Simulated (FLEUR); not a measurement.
# Collinear magnetic orders of PrS with FLEUR

Wanted: the moments of PrS and the energy of each order that was tried.

Main program and level: FLEUR MaX-R8.1; PBE with U = 6 eV on Pr f; all-electron FLAPW, Dirac cores, scalar-relativistic bands.

This is a report of a sequence of runs, with most program output left out.

**1. The structure**

Symmetry: Fm-3m, No. 225, cubic system. The conventional cell has a = 5.733 Å, b = 5.733 Å, c = 5.733 Å, α = 90.00°, β = 90.00°, γ = 90.00°. Nearest to Pr lie 6 S at 2.87 Å. S has 6 Pr at 2.87 Å nearest. Farther neighbours and most contacts between anions are not listed.

Structure file:

```xyz
2
Lattice="0.0000 2.8666 2.8666 2.8666 0.0000 2.8666 2.8666 2.8666 0.0000" Properties=species:S:1:pos:R:3 pbc="T T T"
Pr    0.0000    0.0000    0.0000
S     2.8666    2.8666    2.8666
```

**2. Order 1, typed as ferro +**

The parallel start comes first: it shows whether parallel moments hold. A Hubbard U acts on the open shell, since semilocal functionals spread its electrons too much.

The file n_mmp_mat seeds the f occupations with whole cubic orbitals by Hund's first rule, so that the U acts from the first pass. inpgen writes inp.xml from crystal.txt; cutoffs, mixing, functional, smearing and local orbitals are then set in the file. The k list default-1 (kpts.xml, not shown) is a Γ-centred 6×6×6 mesh; where the ranks do not divide the number of points, some are split in two of half the weight.

inp.xml

```
<?xml version="1.0" encoding="UTF-8" standalone="no"?>
<fleurInput fleurInputVersion="0.39">
   <comment>
      PrS
   </comment>
   <calculationSetup>
      <cutoffs Kmax="3.61" Gmax="10.8" GmaxXC="10.8" numbands="0"/>
      <scfLoop itmax="130" minDistance="0.0001" maxIterBroyd="15" imix="Anderson" alpha="0.05" precondParam="0.0" spinf="2.0" sdNocoIR="T"/>
      <coreElectrons ctail="T" frcor="F" kcrel="0" coretail_lmax="0"/>
      <xcFunctional name="pbe" relativisticCorrections="F"/>
      <magnetism jspins="2"/>
      <soc l_soc="F" theta="0.0" phi="0.0" spav="F"/>
      <expertModes spex="0" secvar="F"/>
      <geometryOptimization l_f="F" forcealpha="1.0" forcemix="BFGS" epsdisp="0.00001" epsforce="0.00001"/>
      <ldaU l_linMix="F" mixParam="0.05" spinf="1.0"/>
   </calculationSetup>
   <cell>
      <bzIntegration valenceElectrons="19.0" mode="hist" fermiSmearingEnergy="0.00293995">
         <kPointListSelection listName="default-1"/>
         <xi:include xmlns:xi="http://www.w3.org/2001/XInclude" href="kpts.xml"> </xi:include>
      </bzIntegration>
      <xi:include xmlns:xi="http://www.w3.org/2001/XInclude" href="sym.xml"> </xi:include>
      <bulkLattice scale="1.0">
         <bravaisMatrix>
            <row-1>    0.0000000000000000     5.4170889087783598     5.4170889087783598</row-1>
            <row-2>    5.4170889087783598     0.0000000000000000     5.4170889087783598</row-2>
            <row-3>    5.4170889087783598     5.4170889087783598     0.0000000000000000</row-3>
         </bravaisMatrix>
      </bulkLattice>
   </cell>
   <atomSpecies>
      <species name="Praseodymi2.000" element="Pr" atomicNumber="59">
         <mtSphere radius="2.8" gridPoints="925" logIncrement="0.014"/>
         <atomicCutoffs lmax="10" lnonsphr="8"/>
         <electronConfig flipSpins="F">
            <coreConfig>(1s1/2) (2s1/2) (2p1/2) (2p3/2) (3s1/2) (3p1/2) (3p3/2) (4s1/2) (3d3/2) (3d5/2) (4p1/2) (4p3/2) (4d3/2) (4d5/2)</coreConfig>
            <valenceConfig>(5s1/2) (5p1/2) (5p3/2) (6s1/2) (4f5/2) (4f7/2)</valenceConfig>
            <stateOccupation state="(4f5/2)" spinUp="0.7857142857143" spinDown="0.5"/>
            <stateOccupation state="(4f7/2)" spinUp="1.7142857142857" spinDown="0.0"/>
         </electronConfig>
         <energyParameters s="6" p="6" d="5" f="4"/>
         <ldaU l="3" U="6.0" J="0.0" l_amf="F"/>
         <lo type="SCLO" l="0" n="5" eDeriv="0"/>
         <lo type="SCLO" l="1" n="5" eDeriv="0"/>
      </species>
      <species name="Sulfur (S)" element="S" atomicNumber="16">
         <mtSphere radius="2.08" gridPoints="687" logIncrement="0.017"/>
         <atomicCutoffs lmax="8" lnonsphr="6"/>
         <electronConfig flipSpins="F">
            <coreConfig>(1s1/2) (2s1/2) (2p1/2) (2p3/2)</coreConfig>
            <valenceConfig>(3s1/2) (3p1/2) (3p3/2)</valenceConfig>
            <stateOccupation state="(3p1/2)" spinUp="0.666667" spinDown="0.666667"/>
            <stateOccupation state="(3p3/2)" spinUp="1.333333" spinDown="1.333333"/>
         </electronConfig>
         <energyParameters s="3" p="3" d="3" f="4"/>
      </species>
   </atomSpecies>
   <atomGroups>
      <atomGroup species="Praseodymi2.000">
         <relPos label="                   1">.0000000000 .0000000000 .0000000000</relPos>
         <force calculate="T" relaxXYZ="TTT"/>
      </atomGroup>
      <atomGroup species="Sulfur (S)">
         <relPos label="                   2">1.000/2.000 1.000/2.000 1.000/2.000</relPos>
         <force calculate="T" relaxXYZ="TTT"/>
      </atomGroup>
   </atomGroups>
   <output dos="F" band="F" slice="F">
      <bandDOS minEnergy="-.5*Htr" maxEnergy="0.5*Htr" sigma="0.015" storeEVData="T"/>
      <plotting iplot="0" polar="F">
         <plot TwoD="T" vec1="  1.0  0.0  0.0" vec2="  0.0  1.0  0.0" vec3="  0.0  0.0  1.0" zero="  0.0  0.0  0.0" file="plot"/>
      </plotting>
      <moessbauerParams electricFieldGradient="F" isomerShift="F" coreHyperfine="F" valenceHyperfine="F"/>
   </output>
</fleurInput>
```

crystal.txt

```
PrS
&input film=F cartesian=F /
0.00000000000  2.86660000000  2.86660000000
2.86660000000  0.00000000000  2.86660000000
2.86660000000  2.86660000000  0.00000000000
1.8897261246
1.0 1.0 1.0

2
59 0.00000000000  0.00000000000  0.00000000000 : 2.000
16 0.50000000000  0.50000000000  0.50000000000

&kpt div1=6 div2=6 div3=6 gamma=T /
```

On the command line:

```
$ OMP_NUM_THREADS=1 inpgen -f crystal.txt > inpgen.log  # inp.xml is then edited as shown
$ OMP_NUM_THREADS=1 mpirun -n 4 fleur_MPI > fleur.log
```

Elapsed: 25 s, on 4 MPI ranks of Intel Xeon Platinum 8259CL at 2.50GHz (Skylake/Cascade Lake), shared host; peak memory 0.26 GiB.

Numbers from this step:

* free energy: -262373.0568 eV
* program's band gap on this mesh (in a metal only a level spacing): 0 eV
* magnetization: 2.244 μB
* final state: ferromagnetic
* largest moment: 2.148 μB

After 27 cycles the largest moment stands at 2.15 μB.

**3. Start 2: antiferro q=(0,1/2,1/2) +-**

Reversing part of the moments tests the sign of the couplings between them.

The cell is doubled to 4 atoms to hold this order. The mesh is halved along the doubled vector, so that both cells sample the same points. The k list default-1 (kpts.xml, not shown) is a Γ-centred 6×3×6 mesh.

inp.xml, as its differences from that of step 2:

```diff
@@ -17,3 +17,3 @@
    <cell>
-      <bzIntegration valenceElectrons="19.0" mode="hist" fermiSmearingEnergy="0.00293995">
+      <bzIntegration valenceElectrons="38.0" mode="hist" fermiSmearingEnergy="0.00293995">
          <kPointListSelection listName="default-1"/>
@@ -25,4 +25,4 @@
             <row-1>    0.0000000000000000     5.4170889087783598     5.4170889087783598</row-1>
-            <row-2>    5.4170889087783598     0.0000000000000000     5.4170889087783598</row-2>
-            <row-3>    5.4170889087783598     5.4170889087783598     0.0000000000000000</row-3>
+            <row-2>   10.8341778175567196     0.0000000000000000    10.8341778175567196</row-2>
+            <row-3>   10.8341778175567196     5.4170889087783598     5.4170889087783598</row-3>
          </bravaisMatrix>
@@ -39,2 +39,16 @@
             <stateOccupation state="(4f7/2)" spinUp="1.7142857142857" spinDown="0.0"/>
+         </electronConfig>
+         <energyParameters s="6" p="6" d="5" f="4"/>
+         <ldaU l="3" U="6.0" J="0.0" l_amf="F"/>
+         <lo type="SCLO" l="0" n="5" eDeriv="0"/>
+         <lo type="SCLO" l="1" n="5" eDeriv="0"/>
+      </species>
+      <species name="Praseodymi-2.000" element="Pr" atomicNumber="59">
+         <mtSphere radius="2.8" gridPoints="925" logIncrement="0.014"/>
+         <atomicCutoffs lmax="10" lnonsphr="8"/>
+         <electronConfig flipSpins="F">
+            <coreConfig>(1s1/2) (2s1/2) (2p1/2) (2p3/2) (3s1/2) (3p1/2) (3p3/2) (4s1/2) (3d3/2) (3d5/2) (4p1/2) (4p3/2) (4d3/2) (4d5/2)</coreConfig>
+            <valenceConfig>(5s1/2) (5p1/2) (5p3/2) (6s1/2) (4f5/2) (4f7/2)</valenceConfig>
+            <stateOccupation state="(4f5/2)" spinUp="0.5" spinDown="0.7857142857143"/>
+            <stateOccupation state="(4f7/2)" spinUp="0.0" spinDown="1.7142857142857"/>
          </electronConfig>
@@ -62,4 +76,12 @@
       </atomGroup>
+      <atomGroup species="Praseodymi-2.000">
+         <relPos label="                   2">.0000000000 1.000/2.000 .0000000000</relPos>
+         <force calculate="T" relaxXYZ="TTT"/>
+      </atomGroup>
       <atomGroup species="Sulfur (S)">
-         <relPos label="                   2">1.000/2.000 1.000/2.000 1.000/2.000</relPos>
+         <relPos label="                   3">1.000/2.000 .0000000000 1.000/2.000</relPos>
+         <force calculate="T" relaxXYZ="TTT"/>
+      </atomGroup>
+      <atomGroup species="Sulfur (S)">
+         <relPos label="                   4">1.000/2.000 1.000/2.000 1.000/2.000</relPos>
          <force calculate="T" relaxXYZ="TTT"/>
```

crystal.txt

```
PrS
&input film=F cartesian=F /
0.00000000000  2.86660000000  2.86660000000
5.73320000000  0.00000000000  5.73320000000
5.73320000000  2.86660000000  2.86660000000
1.8897261246
1.0 1.0 1.0

4
59 0.00000000000  0.00000000000  0.00000000000 : 2.000
59 0.00000000000  0.50000000000  0.00000000000 : -2.000
16 0.50000000000  0.00000000000  0.50000000000
16 0.50000000000  0.50000000000  0.50000000000

&kpt div1=6 div2=3 div3=6 gamma=T /
```

The job ended after 2 min (4 MPI ranks; peak memory 0.49 GiB).

Spin moment in the muffin-tin sphere by atom:

```tsv
atom	spin moment in the muffin-tin sphere (μB)
Pr1	2.05
Pr2	-2.05
S3	0.00
S4	0.00
```

This step gave:

| Item | Value |
| --- | --- |
| free energy | -524749.4861 eV |
| program's band gap on this mesh (in a metal only a level spacing) | 8.00e-10 eV |
| magnetization | 0 μB |
| final state | antiferromagnetic |

It lies 1686 meV a seeded atom under the first start (under a U so large a difference can come mostly from another filling of the orbitals), and its largest moment is 2.05 μB against 2.15 μB.

**4. Start 3: antiferro q=(0,0,1/2) +-**

An opposed order shows whether neighbours prefer unlike signs.

The cell is doubled to 4 atoms to hold this order. The mesh is halved along the doubled vector, so that both cells sample the same points. The k list default-1 (kpts.xml, not shown) is a Γ-centred 6×6×3 mesh.

inp.xml, as its differences from that of step 3:

```diff
@@ -25,4 +25,4 @@
             <row-1>    0.0000000000000000     5.4170889087783598     5.4170889087783598</row-1>
-            <row-2>   10.8341778175567196     0.0000000000000000    10.8341778175567196</row-2>
-            <row-3>   10.8341778175567196     5.4170889087783598     5.4170889087783598</row-3>
+            <row-2>    5.4170889087783598     0.0000000000000000     5.4170889087783598</row-2>
+            <row-3>   10.8341778175567196    10.8341778175567196     0.0000000000000000</row-3>
          </bravaisMatrix>
@@ -77,3 +77,3 @@
       <atomGroup species="Praseodymi-2.000">
-         <relPos label="                   2">.0000000000 1.000/2.000 .0000000000</relPos>
+         <relPos label="                   2">.0000000000 .0000000000 1.000/2.000</relPos>
          <force calculate="T" relaxXYZ="TTT"/>
@@ -81,7 +81,4 @@
       <atomGroup species="Sulfur (S)">
-         <relPos label="                   3">1.000/2.000 .0000000000 1.000/2.000</relPos>
-         <force calculate="T" relaxXYZ="TTT"/>
-      </atomGroup>
-      <atomGroup species="Sulfur (S)">
-         <relPos label="                   4">1.000/2.000 1.000/2.000 1.000/2.000</relPos>
+         <relPos label="                   3">1.000/2.000 1.000/2.000 1.000/4.000</relPos>
+         <relPos label="                   4">1.000/2.000 1.000/2.000 -1.000/4.000</relPos>
          <force calculate="T" relaxXYZ="TTT"/>
```

crystal.txt

```
PrS
&input film=F cartesian=F /
0.00000000000  2.86660000000  2.86660000000
2.86660000000  0.00000000000  2.86660000000
5.73320000000  5.73320000000  0.00000000000
1.8897261246
1.0 1.0 1.0

4
59 0.00000000000  0.00000000000  0.00000000000 : 2.000
59 0.00000000000  0.00000000000  0.50000000000 : -2.000
16 0.50000000000  0.50000000000  0.25000000000
16 0.50000000000  0.50000000000  0.75000000000

&kpt div1=6 div2=6 div3=3 gamma=T /
```

It took 10 min on 4 MPI ranks; peak memory 0.48 GiB.

The run stopped without converging, so none of its numbers is a property of the system.

After 130 cycles the density distance stands at 0.0024 me/bohr³, above the threshold of 0.0001.

**5. Ranking**

Free energies are divided by the number of seeded atoms, so that cells of unlike size compare. Wavevectors q in the names are fractions of the primitive cell's reciprocal vectors.

Orders:

```tsv
start	final state	typed order kept	energy over the lowest (meV a seeded atom)	largest sphere moment (μB)	net moment (μB a primitive cell)	mesh matched	CPU time (s)
ferro +	ferromagnetic	yes	1686	2.148	2.243	yes	101
antiferro q=(0,1/2,1/2) +-	antiferromagnetic	yes	0	2.053	0	yes	480.9
```

Eigenvalues of the occupation matrices of the first corrected atom:

```tsv
start	majority spin	minority spin
ferro +	0.98 0.36 0.36 0.36 0.01 0.01 0.01	0.01 0.01 0.01 0.00 0.00 0.00 0.00
antiferro q=(0,1/2,1/2) +-	0.98 0.98 0.02 0.02 0.02 0.01 0.01	0.01 0.01 0.01 0.00 0.00 0.00 0.00
```

**6. Outcome**

```yaml
moments_largest_by_run: 2.15, 2.05 μB
spread_of_the_energies: 1686 meV a seeded atom
```

No order can be named lowest. Under a U these runs seem to end in unlike orbital states: the occupations of the corrected shell differ between them, or their energies lie too far apart for exchange. The differences are then no exchange energies. Open f shells have many stationary orbital fillings, so the state need not be the lowest, and spin-only moments miss the orbital part.

[Logs and program files are shortened in this print: banners, set-up blocks, solver, clock and traceback lines can be left out without a mark of their own.]

[Logs are printed without paths, hosts, clocks, repeated set-up lines and the standing remarks that a program may print on its own settings, such as how far it seeks lower states.]

[Hosts, paths, dates, database ids (printed as entryN), source tags and the programs' standing remarks are cut or masked in the printed files.]

[Where a cell is said to come from a database of computed structures, the database is the Materials Project.]
